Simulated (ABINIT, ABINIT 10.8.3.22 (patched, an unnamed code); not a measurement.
## BaS (Fm-3m): G0W0 with ABINIT, start to end

How does a plane-wave GW calculation on BaS (Fm-3m) run from the first input to the gap?

Calculated with ABINIT 10.8.3.22 (patched build); LDA and many-body steps on it, plane waves.

Report form: the programs' logs are mostly left out.

### 1. The structure

Symmetry: Fm-3m, No. 225, cubic system. The conventional cell has a = 6.388 Å, b = 6.388 Å, c = 6.388 Å, α = 90.00°, β = 90.00°, γ = 90.00°. Nearest to Ba lie 6 S at 3.19 Å. Nearest to S lie 6 Ba at 3.19 Å. Farther neighbours and most contacts between anions are not listed.

Coordinates:

```cif
data_structure
_symmetry_space_group_name_H-M 'Fm-3m'
_symmetry_Int_Tables_number 225
_cell_length_a 6.3875
_cell_length_b 6.3875
_cell_length_c 6.3875
_cell_angle_alpha 90.000
_cell_angle_beta 90.000
_cell_angle_gamma 90.000
_cell_volume 260.61
loop_
_atom_site_label
_atom_site_type_symbol
_atom_site_symmetry_multiplicity
_atom_site_Wyckoff_symbol
_atom_site_fract_x
_atom_site_fract_y
_atom_site_fract_z
_atom_site_occupancy
Ba1 Ba 4 a 0.00000 0.00000 0.00000 1
S1 S 4 b 0.50000 0.00000 0.00000 1
```

The cell and positions come from the Crystallography Open Database and are kept as given unless a step says otherwise. Spin-orbit coupling is left out unless a step names it.

### 2. Ground state

This step: ABINIT 10.8.3.22 (patched build); DFT, LDA, plane waves, norm-conserving pseudopotentials.

The ground-state density comes first.

Contents of run.abi:

```
acell 3*1.0 Angstrom
rprim 
  0.000000000000 3.193750000000 3.193750000000
  3.193750000000 0.000000000000 3.193750000000
  3.193750000000 3.193750000000 0.000000000000
ntypat 2
znucl 56 16
natom 2
typat 1 2
xred 
  0.000000000000 0.000000000000 0.000000000000
  0.500000000000 0.500000000000 0.500000000000
pp_dirpath "pseudos"
pseudos "Ba.upf, S.upf"
ecut 21
ngkpt 6 6 6
nshiftk 1
shiftk 0 0 0
kptopt 1
chksymbreak 0
nband 13
occopt 1
tolvrs 1e-10
nstep 60
prtwf 0
optforces 0
optstress 0
indata_prefix "in"
outdata_prefix "out"
tmpdata_prefix "tmp"
```

Command:

```
abinit run.abi > log
```

Wall time 10 s (1 MPI rank of Arm Neoverse V2, shared host); peak memory 0.07 GiB.

Numbers from this step:

* total energy: -1071.6963 eV
* gap: 1.948 eV
* k of the valence top: 0, 0, 0
* k of the conduction bottom: 0.5, 0.5, 0
* least direct gap: 2.079 eV

The gap is indirect, with the least direct gap 0.13 eV higher.

### 3. Bands along the symmetry lines

Levels along a band path, at the cheap level, show where the edges lie and whether the meshes to come will hold them.

Contents of run.abi:

```
acell 3*1.0 Angstrom
rprim 
  0.000000000000 3.193750000000 3.193750000000
  3.193750000000 0.000000000000 3.193750000000
  3.193750000000 3.193750000000 0.000000000000
ntypat 2
znucl 56 16
natom 2
typat 1 2
xred 
  0.000000000000 0.000000000000 0.000000000000
  0.500000000000 0.500000000000 0.500000000000
pp_dirpath "pseudos"
pseudos "Ba.upf, S.upf"
ecut 21
iscf -2
irdden 1
kptopt 0
nkpt 50
kpt 
  0.00000000 0.00000000 0.00000000
  0.06250000 0.00000000 0.06250000
  0.12500000 0.00000000 0.12500000
  0.18750000 0.00000000 0.18750000
  0.25000000 0.00000000 0.25000000
  0.31250000 0.00000000 0.31250000
  0.37500000 0.00000000 0.37500000
  0.43750000 0.00000000 0.43750000
  0.50000000 0.00000000 0.50000000
  0.51562500 0.03125000 0.51562500
  0.53125000 0.06250000 0.53125000
  0.54687500 0.09375000 0.54687500
  0.56250000 0.12500000 0.56250000
  0.57812500 0.15625000 0.57812500
  0.59375000 0.18750000 0.59375000
  0.60937500 0.21875000 0.60937500
  0.62500000 0.25000000 0.62500000
  0.37500000 0.37500000 0.75000000
  0.32812500 0.32812500 0.65625000
  0.28125000 0.28125000 0.56250000
  0.23437500 0.23437500 0.46875000
  0.18750000 0.18750000 0.37500000
  0.14062500 0.14062500 0.28125000
  0.09375000 0.09375000 0.18750000
  0.04687500 0.04687500 0.09375000
  0.00000000 0.00000000 0.00000000
  0.06250000 0.06250000 0.06250000
  0.12500000 0.12500000 0.12500000
  0.18750000 0.18750000 0.18750000
  0.25000000 0.25000000 0.25000000
  0.31250000 0.31250000 0.31250000
  0.37500000 0.37500000 0.37500000
  0.43750000 0.43750000 0.43750000
  0.50000000 0.50000000 0.50000000
  0.50000000 0.46875000 0.53125000
  0.50000000 0.43750000 0.56250000
  0.50000000 0.40625000 0.59375000
  0.50000000 0.37500000 0.62500000
  0.50000000 0.34375000 0.65625000
  0.50000000 0.31250000 0.68750000
  0.50000000 0.28125000 0.71875000
  0.50000000 0.25000000 0.75000000
  0.50000000 0.21875000 0.71875000
  0.50000000 0.18750000 0.68750000
  0.50000000 0.15625000 0.65625000
  0.50000000 0.12500000 0.62500000
  0.50000000 0.09375000 0.59375000
  0.50000000 0.06250000 0.56250000
  0.50000000 0.03125000 0.53125000
  0.50000000 0.00000000 0.50000000
istwfk *1
nband 15
nbdbuf 2
tolwfr 1e-08
nstep 40
prtwf 0
prtvol 0
indata_prefix "in"
outdata_prefix "out"
tmpdata_prefix "tmp"
```

Command:

```
abinit run.abi > log
```

Wall time 16 s (1 MPI rank); peak memory 0.08 GiB.

This step gave:

| Quantity | Value |
| --- | --- |
| gap | 1.948 eV |
| k of the valence top | 0, 0, 0 |
| k of the conduction bottom | 0.5, 0, 0.5 |
| least direct gap | 2.079 eV |

The gap is 1.948 eV, as in the run before at this level.

The electronic bands at the labelled points (eV, zero at the top of the highest filled band; v1 is the highest filled band, c1 the lowest empty one):

```tsv
point	v4	v3	v2	v1	c1	c2	c3	c4
Γ	-10.31	0.00	0.00	0.00	3.32	3.75	3.75	3.75
halfway	-9.70	-1.31	-0.17	-0.17	2.64	4.49	5.24	5.63
X	-10.21	-0.52	-0.13	-0.13	1.95	5.86	5.90	7.46
halfway	-10.03	-0.53	-0.42	-0.28	2.29	6.19	6.27	6.75
U	-9.70	-0.97	-0.60	-0.54	3.14	5.82	6.52	6.67
jump to K	-9.70	-0.97	-0.60	-0.54	3.14	5.82	6.52	6.67
halfway	-9.42	-1.45	-0.89	-0.34	3.92	4.59	4.83	5.78
Γ	-10.31	0.00	0.00	0.00	3.32	3.75	3.75	3.75
halfway	-9.52	-1.19	-0.63	-0.63	3.94	4.63	4.63	5.17
L	-9.05	-1.99	-1.08	-1.08	5.43	5.45	6.23	6.23
halfway	-9.35	-1.52	-0.86	-0.78	4.53	4.73	6.57	6.78
W	-9.66	-1.13	-0.49	-0.49	4.14	4.14	6.22	6.76
halfway	-9.91	-0.67	-0.53	-0.31	2.61	6.01	6.03	6.82
X	-10.21	-0.52	-0.13	-0.13	1.95	5.86	5.90	7.46
```

### 4. Empty states on the mesh, 4×4×4 mesh, 123 bands

The sums over transitions need many empty states on a uniform mesh; this step solves for them.

Contents of run.abi:

```
acell 3*1.0 Angstrom
rprim 
  0.000000000000 3.193750000000 3.193750000000
  3.193750000000 0.000000000000 3.193750000000
  3.193750000000 3.193750000000 0.000000000000
ntypat 2
znucl 56 16
natom 2
typat 1 2
xred 
  0.000000000000 0.000000000000 0.000000000000
  0.500000000000 0.500000000000 0.500000000000
pp_dirpath "pseudos"
pseudos "Ba.upf, S.upf"
ecut 21
ngkpt 4 4 4
nshiftk 1
shiftk 0 0 0
kptopt 1
chksymbreak 0
iscf -2
irdden 1
istwfk *1
nband 123
nbdbuf 10
tolwfr 1e-09
nstep 60
prtvol 0
indata_prefix "in"
outdata_prefix "out"
tmpdata_prefix "tmp"
```

Command:

```
abinit run.abi > log
```

Run time: 42 s. Hardware: 1 MPI rank; peak memory 0.09 GiB.

Numbers from this step:

```
gap                                                           : 1.948 eV
k of the valence top                                          : 0, 0, 0
k of the conduction bottom                                    : 0.5, 0.5, 0
least direct gap                                              : 2.079 eV
k points computed                                             : 8
lowest point of the top converged band, above the valence top : 70.2808 eV
```

On this mesh the gap is 1.948 eV.

### 5. Screening, 4×4×4 mesh, 113 bands, screening to 176.9 eV

The RPA dielectric matrix is built and inverted for each q.

This step: RPA screening on LDA, plane waves, norm-conserving pseudopotentials.

run.abi, as its differences from that of step 4:

```diff
@@ -20,10 +20,11 @@
 chksymbreak 0
-iscf -2
-irdden 1
 istwfk *1
-nband 123
-nbdbuf 10
-tolwfr 1e-09
-nstep 60
-prtvol 0
+occopt 1
+irdwfk 1
+optdriver 3
+nband 113
+ecuteps 6.5
+inclvkb 2
+awtr 1
+symchi 1
 indata_prefix "in"
```

Command:

```
abinit run.abi > log
```

It took 63 s on 1 MPI rank; peak memory 0.37 GiB.

This step gave:

```
ε∞ with local fields, on this mesh, along the program's q direction : 5.111
the same without local fields                                       : 6.002
plasma frequency                                                    : 18.40 eV
plane waves in the screening matrix                                 : 331
```

Local fields lower ε∞ by 15 %.

### 6. Self-energy, 4×4×4 mesh, 113 bands, screening to 176.9 eV

The self-energy is evaluated for the states that the input lists, and the levels follow from it, in one-shot runs by the linearised quasiparticle equation.

This step: G0W0 on LDA, plane waves, norm-conserving pseudopotentials.

run.abi, as its differences from that of step 5:

```diff
@@ -23,8 +23,17 @@
 irdwfk 1
-optdriver 3
+optdriver 4
 nband 113
+gwcalctyp 0
+ecutsigx 21
+symsigma 1
+nkptgw 2
+kptgw 
+  0.0000000000 0.0000000000 0.0000000000
+  0.5000000000 0.5000000000 0.0000000000
+bdgw 
+  6 12
+  7 10
 ecuteps 6.5
-inclvkb 2
-awtr 1
-symchi 1
+irdscr 1
+ppmodel 1
 indata_prefix "in"
```

Command:

```
abinit run.abi > log
```

Elapsed: 52 s, on 1 MPI rank; peak memory 0.42 GiB.

This step gave:

| Quantity | Value |
| --- | --- |
| G0W0 gap on the points computed | 3.535 eV |
| starting gap on the mesh | 1.948 eV |
| k of the valence top | 0, 0, 0 |
| k of the conduction bottom | 0.5, 0.5, 0 |
| Z at the valence top | 0.769 |
| Z at the conduction bottom | 0.822 |
| least direct G0W0 gap on the computed points | 3.678 eV |

The gap on the mesh goes from 1.95 eV to 3.54 eV, a correction of +1.59 eV.

Limits: finite bands, cutoff and mesh; no spin-orbit coupling. v1 is the top filled band, c1 the lowest empty one. The levels before and after the correction (eV, zero at the valence-band top of each column):

```tsv
	conduction bottom	valence top
Kohn-Sham	1.95	0.00
G0W0	3.54	0.00
```

```tsv
	level	energy (eV)
Kohn-Sham	Γ v3-v1	0.000
Kohn-Sham	Γ c1	3.322
Kohn-Sham	Γ c2-c4	3.747
Kohn-Sham	(0.5 0.5 0) v2-v1	-0.131
Kohn-Sham	(0.5 0.5 0) c1	1.948
Kohn-Sham	(0.5 0.5 0) c2	5.861
G0W0	Γ v3-v1	0.000
G0W0	Γ c1	4.847
G0W0	Γ c2-c4	5.503
G0W0	(0.5 0.5 0) v2-v1	-0.143
G0W0	(0.5 0.5 0) c1	3.535
G0W0	(0.5 0.5 0) c2	7.651
```

### 7. Where the time went

Times are wall times on 1 MPI rank of Arm Neoverse V2, shared host, good to a factor of about two.

```tsv
step	time	share	memory (GiB)
ground state	10 s	5 %	0.07
bands along the symmetry lines	16 s	9 %	0.08
empty states on the mesh	42 s	23 %	0.09
screening	63 s	34 %	0.37
self-energy	52 s	28 %	0.42
```

### 8. What came out

```json
{"LDA gap": "1.95 eV, indirect", "G0W0 gap on the mesh": "3.54 eV", "GW settings": "4×4×4 mesh, 113 bands, screening to 176.9 eV, Godby-Needs plasmon pole", "known limits": "not at the basis limit; no spin-orbit coupling"}
```

G0W0 moves the gap on the mesh from 1.95 eV to 3.54 eV (+1.59 eV), with Z of 0.77 and 0.82 at the edges. Local fields lower the RPA ε∞ on this mesh from 6.00 to 5.11. Only 2 of the mesh's irreducible points were corrected, so a valley elsewhere could overtake. Bands and cutoff are finite, so the gap is not at the basis limit. The miss can reach some tenths of an eV and take either sign; the mesh is an error of its own. In the G0W0 run levels were corrected at 2 k points alone, so a gap called «on the mesh» is the least over those, and an edge elsewhere would be missed. The many-body steps are scalar-relativistic: spin-orbit coupling is not in them.

[Paths, hosts, dates, memory and timing lines, banners, echoed tables and standing remarks are left out of the program output.]

[Logs are printed without paths, hosts, clocks, repeated set-up lines and the standing remarks that a program may print on its own settings, such as how far it seeks lower states.]

[Runs of the session that timed out or met a known fault of the program may be left out.]

[Hosts, paths, dates, database ids (printed as entryN), source tags and the programs' standing remarks are cut or masked in the printed files.]

[G0W0 gaps are taken among the corrected bands and points alone; a level outside them can change the order at an edge.]

[Where the unnamed code stands beside ABINIT at settings called matched, ABINIT's density can come from a denser mesh and the files from another edition; pairs whose starting gaps differed by over 0.03 eV were left out, so agreement reads better than it is.]
